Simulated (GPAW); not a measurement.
# How the form of the self-energy moves the gap of CsH (Fm-3m)

How much does the gap of CsH (Fm-3m) depend on the approximation to the self-energy?

Calculated with GPAW 26.7.0; LDA and many-body steps on it, plane waves.

The database entry behind the starting cell differs from later determinations by our own check (0.1 to 0.3 % short, probably kX units), so it need not match the best structure at ambient conditions.

## 1. The structure

Symmetry: Fm-3m, No. 225, cubic system. The conventional cell has a = 6.376 Å, b = 6.376 Å, c = 6.376 Å, α = 90.00°, β = 90.00°, γ = 90.00°. Nearest to Cs lie 6 H at 3.19 Å. Nearest to H lie 6 Cs at 3.19 Å. Farther neighbours are not listed.

As a file:

```cif
data_structure
_symmetry_space_group_name_H-M 'P 1'
_symmetry_Int_Tables_number 1
_cell_length_a 4.5085
_cell_length_b 4.5085
_cell_length_c 4.5085
_cell_angle_alpha 60.000
_cell_angle_beta 60.000
_cell_angle_gamma 60.000
_cell_volume 64.80
loop_
_atom_site_label
_atom_site_type_symbol
_atom_site_fract_x
_atom_site_fract_y
_atom_site_fract_z
_atom_site_occupancy
Cs1 Cs 0.00000 0.00000 0.00000 1
H2 H 0.50000 0.50000 0.50000 1
```

The cell and positions come from the Crystallography Open Database and are kept as given unless a step says otherwise. Spin-orbit coupling is left out unless a step names it.

## 2. Empty states on the mesh, 4×4×4 mesh, 157 bands

This step: GPAW 26.7.0; DFT, LDA, plane waves, PAW.

The sums over transitions need many empty states on a uniform mesh; this step solves for them.

Contents of run.py:

```python
import json
import numpy as np
from gpaw.mpi import world
from gpaw import GPAW

calc = GPAW('gs.gpw').fixed_density(kpts={'size': (4, 4, 4), 'gamma': True},
    parallel={'domain': 1, 'band': 1},
    txt='nscf.txt')
calc.diagonalize_full_hamiltonian(nbands=157)
calc.write('full.gpw', mode='all')
res = {}
kpts = calc.get_ibz_k_points()
res['kpts'] = kpts
res['eigenvalues'] = [calc.get_eigenvalues(kpt=k) for k in range(len(kpts))]
res['n_electrons'] = calc.get_number_of_electrons()

if world.rank == 0:
    with open('result.json', 'w') as f:
        json.dump(res, f, default=lambda x: x.tolist())
```

Started as:

```console
> mpirun -n 4 gpaw python run.py
```

Numbers of over 12 decimals in the logs are rounded to 6 here.

What it wrote:

```text
Diagonalizing LCAO Hamiltonian
Converting LCAO to pw mode
convergence criteria:
- Maximum integral of absolute [eigenst]ate change: 4e-08 eV^2 / valence electron
maximum number of iterations: 100

SCF iterations
|iter     |     time |      energy | eigst |  dens |
|iter:   1|  |             | +2.03 |       |
|iter:   2|  |             | +0.61 |       |
|iter:   3|  |             | -0.19 |       |
|iter:   4|  |             | -1.75 |       |
|iter:   5|  |             | -3.39 |       |
|iter:   6|  |             | -5.32 |       |
|iter:   7|  |             | -6.83 |       |
|iter:   8|  |             | -7.41c|       |
SCF steps: 8
  __  _  _
 | _ |_)|_||  |
 |__||  | ||/\| - 26.7.0

Input parameters:
  mode=PW(ecut=600.0),
  convergence={'density': 1e-06, 'bands': -3},
  gpts=array([27, 27, 27]),
  kpts=MonkhorstPack(size=(4, 4, 4), gamma=True),
  maxiter=100,
  nbands=12,
  occupations=Occupations(name='fermi-dirac', width=0.001, fixmagmom=False),
  parallel={'domain': 1, 'band': 1},
  xc=XC(name='LDA')
Matrix size: 2141x2141
# Writing to full.gpw (mode='all')
  [... matrices ...]

timing:  # [seconds]
  Total: 20.745  # ━━━━━━━━━━━━━━━━━━━━━━━━━━━━━━━━━━━━━━━━━━━━━━━━━━━━━━━━━━
```

Wall time 25 s (4 MPI ranks of Arm Neoverse V1, shared host); peak memory 2.1 GiB.

This step gave:

| Property | Result |
| --- | --- |
| gap | 1.945 eV |
| k of the valence top | 0.5, 0.5, 0.5 |
| k of the conduction bottom | 0.5, 0.5, 0.5 |
| least direct gap | 1.945 eV |
| k points computed | 8 |
| lowest point of the top converged band, above the valence top | 93.1577 eV |

On this mesh the gap is 1.945 eV.

## 3. G0W0, Godby-Needs plasmon pole

G0W0 replaces the xc potential by the self-energy, built once from these orbitals. Only a window of levels is corrected, while the sums run over the empty bands that the input names.

This step: G0W0 with a vertex from the rALDA kernel on LDA, plane waves, PAW.

Contents of run.py:

```python
import json
import numpy as np
from gpaw.mpi import world
from gpaw.response.g0w0 import G0W0

gw = G0W0('full.gpw',
    filename='gw',
    kpts=[0, 7],
    bands=(3, 7),
    ecut=100,
    nbands=147,
    integrate_gamma='WS',
    ppa=True,
    xc='rALDA',
    fxc_mode=None,
    fxc_modes=['GWP', 'GWS', 'GWG'],
    do_GW_too=True)
gw.calculate()
res = {mode: {k: v for k, v in r.items() if k != 'sigma_eskwn'}
       for mode, r in gw.all_results.items()}

if world.rank == 0:
    with open('result.json', 'w') as f:
        json.dump(res, f, default=lambda x: x.tolist())
```

Started as:

```console
> mpirun -n 4 gpaw python run.py
```

What it wrote:

```text
Using integrator: PointIntegrator
FrequencyGridDescriptor(from 0.000+0.000j to 0.000+27.211j eV, 2 points)
Nonperiodic BCs:  [False False False]
Using integrator: PointIntegrator
FrequencyGridDescriptor(from 0.000+0.000j to 0.000+27.211j eV, 2 points)
Nonperiodic BCs:  [False False False]
  ___  _ _ _
 |   || | | |
 | | || | | |
 |__ ||_____|
 |___|

BZ k-points: Symmetries present (total): 48

  [... matrices ...]
64 k-points: 4 x 4 x 4 Monkhorst-Pack grid + [1/8,1/8,1/8]
8 k-points in the irreducible part of the Brillouin zone
       k-points in crystal coordinates                weights
   0:     0.00000000    0.00000000    0.00000000          1/64
   1:     0.25000000    0.25000000    0.00000000          6/64
   2:     0.25000000    0.25000000    0.25000000          8/64
   3:     0.50000000    0.25000000   -0.25000000          6/64
   4:     0.50000000    0.25000000    0.25000000         12/64
   5:     0.50000000    0.50000000    0.00000000          3/64
   6:     0.50000000    0.50000000    0.25000000         24/64
   7:     0.50000000    0.50000000    0.50000000          4/64

Distributing spins, k-points and bands (1 x 2 x 4) over 4 processes
Number of blocks: 1

Quasi particle states:
k-points (IBZ indices): [0, 7]
Band range: (3, 7)
  [... matrices ...]
Computational parameters:
Plane wave cut-off: 100 eV
Number of bands: 147
Coulomb cutoff: None
Broadening: 0.1 eV

fxc modes: GW, GWG, GWP, GWS
Kernel: rALDA
Using Godby-Needs plasmon-pole approximation:
  Fitting energy: i*E0, E0 = 1.000 Hartree
Summing all q:

Calculating screened Coulomb potential
No Coulomb truncation
FrequencyGridDescriptor(from 0.000+0.000j to 0.000+27.211j eV, 2 points)
Removing empty qpoint cache files...

Calculating chi0 body with:
    Ground state adapter containing:
    Number of spins: 1
    Number of kpoints: 64
    Number of irreducible kpoints: 8
    Number of completely occupied states: 5
    Number of partially occupied states: 5
    Occupied states memory: 1.501694 M / cpu

    Linear response parametrization:
    q_c: [0.0, 0.0, 0.0]
    Number of frequency points: 2
    Planewave cutoff: 100.0
    Number of bands: 147
    Number of planewaves: 169
    Broadening (eta): 1e-06
    comm.size: 4
    kncomm.size: 4
    blockcomm.size: 1

    Memory estimate of potentially large arrays:
        chi0_wGG: 0.871613 M / cpu
Integrating chi0 body.

Symmetries of q_c:
    Direct symmetries (Uq -> q): 48
    Indirect symmetries (TUq -> q): 0
In total 48 allowed symmetries.

  [... matrices ...]
8 groups of equivalent kpoints. 87.5% reduction.

Integral kind: response function
Integrating chi0 head and wings.

Symmetries of q_c:
    Direct symmetries (Uq -> q): 48
    Indirect symmetries (TUq -> q): 0
In total 48 allowed symmetries.

  [... matrices ...]
8 groups of equivalent kpoints. 87.5% reduction.

Integral kind: response function wings
Calculating rALDA kernel at 100.0 eV cutoff
q point 0 complete
q point 1 complete
q point 2 complete
q point 3 complete
q point 4 complete
q point 5 complete
q point 6 complete
q point 7 complete

Calculating chi0 body with:
    Ground state adapter containing:
    Number of spins: 1
    Number of kpoints: 64
[... the further q-points ...]

Results:
f:      Occupation numbers
eps:     KS-eigenvalues [eV]
vxc:     KS vxc [eV]
exx:     Exact exchange [eV]
sigma:   Self-energies [eV]
dsigma:  Self-energy derivatives
Z:       Renormalization factors
qp:      QP-energies [eV]

k-point 0 (0): (0.000, 0.000, 0.000)                GWP
band       f     eps     vxc     exx   sigma  dsigma       Z      qp
                                                                  GWP
   3   1.000  -5.287 -17.429 -21.627   2.314  -0.269   0.788  -6.771
   4   1.000   0.753  -9.039 -12.489   1.549  -0.293   0.773  -0.717
   5   0.000   7.624  -9.184  -4.245  -3.784  -0.216   0.822   8.573
   6   0.000   7.624  -9.184  -4.245  -3.784  -0.216   0.822   8.573
                                                                  GWS
   3   1.000  -5.287 -17.429 -21.627   2.510  -0.224   0.817  -6.667
   4   1.000   0.753  -9.039 -12.489   2.231  -0.238   0.808  -0.231
[...]
GWG
[...]
GW
[...]
k-point 1 (7): (0.500, 0.500, 0.500)                GWP
band       f     eps     vxc     exx   sigma  dsigma       Z      qp
                                                                  GWP
[...]
GWS
[...]
GWG
[...]
GW
[...]
4   1.000   2.622 -10.854 -14.036   1.368  -0.261   0.793   1.184
   5   0.000   4.567  -7.650  -3.578  -3.107  -0.183   0.846   5.382
   6   0.000   7.188  -9.015  -4.374  -3.364  -0.195   0.837   8.256
```

Elapsed: 3 min, on 4 MPI ranks; peak memory 3.9 GiB; 12 min of CPU time.

This step gave:

| Quantity | Value |
| --- | --- |
| gap with the vertex in the polarisability | 4.049 eV |
| gap with the vertex in the self-energy | 4.298 eV |
| gap with the vertex in both | 4.128 eV |
| G0W0 gap on the points computed | 4.199 eV |
| least direct G0W0 gap on the computed points | 4.199 eV |
| Z at the valence top | 0.7931 |
| Z at the conduction bottom | 0.8456 |
| starting gap on the mesh | 1.945 eV |
| k of the valence top | 0.5, 0.5, 0.5 |
| k of the conduction bottom | 0.5, 0.5, 0.5 |

The gap on the mesh goes from 1.95 eV to 4.20 eV, a correction of +2.25 eV.

## 4. G0W0 with rALDA vertex

run.py: that of step 3 with these lines changed.

```diff
@@ -9,4 +9,4 @@
     bands=(3, 7),
-    ecut=100,
-    nbands=147,
+    ecut=60,
+    nbands=68,
     integrate_gamma='WS',
@@ -14,5 +14,3 @@
     xc='rALDA',
-    fxc_mode=None,
-    fxc_modes=['GWP', 'GWS', 'GWG'],
-    do_GW_too=True)
+    fxc_mode='GWG')
 gw.calculate()
```

Started as:

```console
> mpirun -n 4 gpaw python run.py
```

What it wrote:

```text
Using integrator: PointIntegrator
FrequencyGridDescriptor(from 0.000+0.000j to 0.000+27.211j eV, 2 points)
Nonperiodic BCs:  [False False False]
Using integrator: PointIntegrator
FrequencyGridDescriptor(from 0.000+0.000j to 0.000+27.211j eV, 2 points)
Nonperiodic BCs:  [False False False]
  ___  _ _ _
 |   || | | |
 | | || | | |
 |__ ||_____|
 |___|

BZ k-points: Symmetries present (total): 48

  [... matrices ...]
64 k-points: 4 x 4 x 4 Monkhorst-Pack grid + [1/8,1/8,1/8]
8 k-points in the irreducible part of the Brillouin zone
       k-points in crystal coordinates                weights
   0:     0.00000000    0.00000000    0.00000000          1/64
   1:     0.25000000    0.25000000    0.00000000          6/64
   2:     0.25000000    0.25000000    0.25000000          8/64
[...]
6:     0.50000000    0.50000000    0.25000000         24/64
   7:     0.50000000    0.50000000    0.50000000          4/64

Distributing spins, k-points and bands (1 x 2 x 4) over 4 processes
Number of blocks: 1

Quasi particle states:
k-points (IBZ indices): [0, 7]
Band range: (3, 7)
  [... matrices ...]
Computational parameters:
Plane wave cut-off: 60 eV
Number of bands: 68
Coulomb cutoff: None
Broadening: 0.1 eV

fxc modes: GWG
Kernel: rALDA
Using Godby-Needs plasmon-pole approximation:
  Fitting energy: i*E0, E0 = 1.000 Hartree
Summing all q:

Calculating screened Coulomb potential
No Coulomb truncation
FrequencyGridDescriptor(from 0.000+0.000j to 0.000+27.211j eV, 2 points)
Removing empty qpoint cache files...

Calculating chi0 body with:
    Ground state adapter containing:
    Number of spins: 1
    Number of kpoints: 64
    Number of irreducible kpoints: 8
    Number of completely occupied states: 5
    Number of partially occupied states: 5
[...]
q_c: [0.0, 0.0, 0.0]
    Number of frequency points: 2
    Planewave cutoff: 60.0
    Number of bands: 68
    Number of planewaves: 65
    Broadening (eta): 1e-06
    comm.size: 4
    kncomm.size: 4
    blockcomm.size: 1

    Memory estimate of potentially large arrays:
        chi0_wGG: 0.128937 M / cpu
Integrating chi0 body.

Symmetries of q_c:
    Direct symmetries (Uq -> q): 48
    Indirect symmetries (TUq -> q): 0
In total 48 allowed symmetries.

  [... matrices ...]
8 groups of equivalent kpoints. 87.5% reduction.

Integral kind: response function
Integrating chi0 head and wings.

Symmetries of q_c:
    Direct symmetries (Uq -> q): 48
    Indirect symmetries (TUq -> q): 0
In total 48 allowed symmetries.

  [... matrices ...]
8 groups of equivalent kpoints. 87.5% reduction.

Integral kind: response function wings
Calculating rALDA kernel at 60.0 eV cutoff
q point 0 complete
q point 1 complete
q point 2 complete
[...]
q point 6 complete
q point 7 complete

Calculating chi0 body with:
    Ground state adapter containing:
    Number of spins: 1
    Number of kpoints: 64
[... the further q-points ...]

Results:
f:      Occupation numbers
eps:     KS-eigenvalues [eV]
vxc:     KS vxc [eV]
exx:     Exact exchange [eV]
sigma:   Self-energies [eV]
dsigma:  Self-energy derivatives
Z:       Renormalization factors
qp:      QP-energies [eV]

k-point 0 (0): (0.000, 0.000, 0.000)                GWG
band       f     eps     vxc     exx   sigma  dsigma       Z      qp
                                                                  GWG
   3   1.000  -5.287 -17.429 -21.627   2.730  -0.228   0.814  -6.483
   4   1.000   0.753  -9.039 -12.489   2.334  -0.268   0.789  -0.127
   5   0.000   7.624  -9.184  -4.245  -3.009  -0.181   0.846   9.257
[...]
k-point 1 (7): (0.500, 0.500, 0.500)                GWG
band       f     eps     vxc     exx   sigma  dsigma       Z      qp
                                                                  GWG
[...]
5   0.000   4.567  -7.650  -3.578  -2.596  -0.165   0.859   5.834
   6   0.000   7.188  -9.015  -4.374  -2.840  -0.178   0.849   8.717
```

Run time: 45 s. Hardware: 4 MPI ranks; peak memory 2.2 GiB; 3 min of CPU time.

Numbers from this step:

* quasiparticle gap on the points computed: 4.071 eV
* least direct quasiparticle gap on the computed points: 4.071 eV
* Z at the valence top: 0.8008
* Z at the conduction bottom: 0.8585
* starting gap on the mesh: 1.945 eV
* k of the valence top: 0.5, 0.5, 0.5
* k of the conduction bottom: 0.5, 0.5, 0.5

Against G0W0 in GPAW (4×4×4 mesh, 147 bands, screening to 100 eV, Godby-Needs plasmon pole), the gap moves by −0.128 eV.

## 5. The runs together

Times are wall times on 4 MPI ranks of Arm Neoverse V1, shared host, good to a factor of about two.

| run | mesh | bands | screening cutoff (eV) | DFT gap (eV) | gap on the mesh (eV) | direct (eV) | time |
| --- | --- | --- | --- | --- | --- | --- | --- |
| G0W0, Godby-Needs plasmon pole | 4×4×4 | 147 | 100 | 1.945 | 4.199 | 4.199 | 3 min |
| G0W0 with rALDA vertex | 4×4×4 | 68 | 60 | 1.945 | 4.071 | 4.071 | 45 s |

## 6. Results

| Item | Value |
| --- | --- |
| G0W0, Godby-Needs plasmon pole | 4.199 eV |
| G0W0 with rALDA vertex | 4.071 eV |
| known limits | not at the basis limit; no spin-orbit coupling |

**Reading.** G0W0 with rALDA vertex: −0.128 eV against G0W0, Godby-Needs plasmon pole, at other bands or cutoff, so not like for like. With the rALDA kernel as a vertex the gap is 4.05 eV (in the polarisability), 4.30 eV (in the self-energy) and 4.13 eV (in both), against 4.20 eV without. Bands and cutoff are finite, so the gap is not at the basis limit. The miss can reach some tenths of an eV and take either sign; the mesh is an error of its own. These stock PAW sets were not made for GW. In the G0W0 runs levels were corrected at 2 k points alone, so a gap called «on the mesh» is the least over those, and an edge elsewhere would be missed. The many-body steps are scalar-relativistic: spin-orbit coupling is not in them.

[Paths, hosts, dates, memory and timing lines, banners, echoed tables and standing remarks are left out of the program output.]

[Logs are printed without paths, hosts, clocks, repeated set-up lines and the standing remarks that a program may print on its own settings, such as how far it seeks lower states.]

[Runs of the session that timed out or met a known fault of the program may be left out.]

[Hosts, paths, dates, database ids (printed as entryN), source tags and the programs' standing remarks are cut or masked in the printed files.]
